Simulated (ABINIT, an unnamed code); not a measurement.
An input for ABINIT 10.8.3 (Cs2SnI6 (Fm-3m)):

```
acell 3*1.0 Angstrom
rprim 
  -0.000000000000 5.813800000000 5.813800000000
  5.813800000000 -0.000000000000 5.813800000000
  5.813800000000 5.813800000000 -0.000000000000
ntypat 3
znucl 55 50 53
natom 9
typat 1 1 2 3 3 3 3 3 3
xred 
  0.250000000000 0.250000000000 0.250000000000
  0.750000000000 0.750000000000 0.750000000000
  0.000000000000 0.000000000000 0.000000000000
  0.754640000000 0.245360000000 0.245360000000
  0.245360000000 0.754640000000 0.245360000000
  0.245360000000 0.754640000000 0.754640000000
  0.754640000000 0.245360000000 0.754640000000
  0.245360000000 0.245360000000 0.754640000000
  0.754640000000 0.754640000000 0.245360000000
pp_dirpath "pseudos"
pseudos "Cs.upf, Sn.upf, I.upf"
ecut 38
ngkpt 2 2 2
nshiftk 1
shiftk 0 0 0
kptopt 1
chksymbreak 0
istwfk *1
occopt 1
irdwfk 1
optdriver 99
bs_calctype 1
mbpt_sciss 1.167 eV
bs_loband 79
nband 106
bs_exchange_term 1
bs_coulomb_term 21
bs_coupling 0
bs_algorithm 2
bs_freq_mesh 0 7 0.05 eV
zcut 0.15 eV
ecuteps 3
ecutwfn 19
inclvkb 2
mdf_epsinf 5.01
irdden 1
bs_haydock_niter 300
bs_haydock_tol -0.02 0
indata_prefix "in"
outdata_prefix "out"
tmpdata_prefix "tmp"
```

```sh
OMP_NUM_THREADS=1 mpirun -n 8 abinit run.abi > log
```

Q: How long will it take on 8 MPI ranks of Arm Neoverse N1, shared host, and how much memory?

It took 9.1 min; on shared hardware allow 4.5 min to 18 min. Peak host memory was 3.5 GiB.

The kernel grows as the square of the matrix size, and full diagonalisation as its cube.

[Paths, hosts, dates, memory and timing lines, banners, echoed tables and standing remarks are left out of the program output.]

[Logs are printed without paths, hosts, clocks, repeated set-up lines and the standing remarks that a program may print on its own settings, such as how far it seeks lower states.]

[Runs of the session that timed out or met a known fault of the program may be left out.]

[Hosts, paths, dates, database ids (printed as entryN), source tags and the programs' standing remarks are cut or masked in the printed files.]

[G0W0 gaps are taken among the corrected bands and points alone; a level outside them can change the order at an edge.]

[Where the unnamed code stands beside ABINIT at settings called matched, ABINIT's density can come from a denser mesh and the files from another edition; pairs whose starting gaps differed by over 0.03 eV were left out, so agreement reads better than it is.]
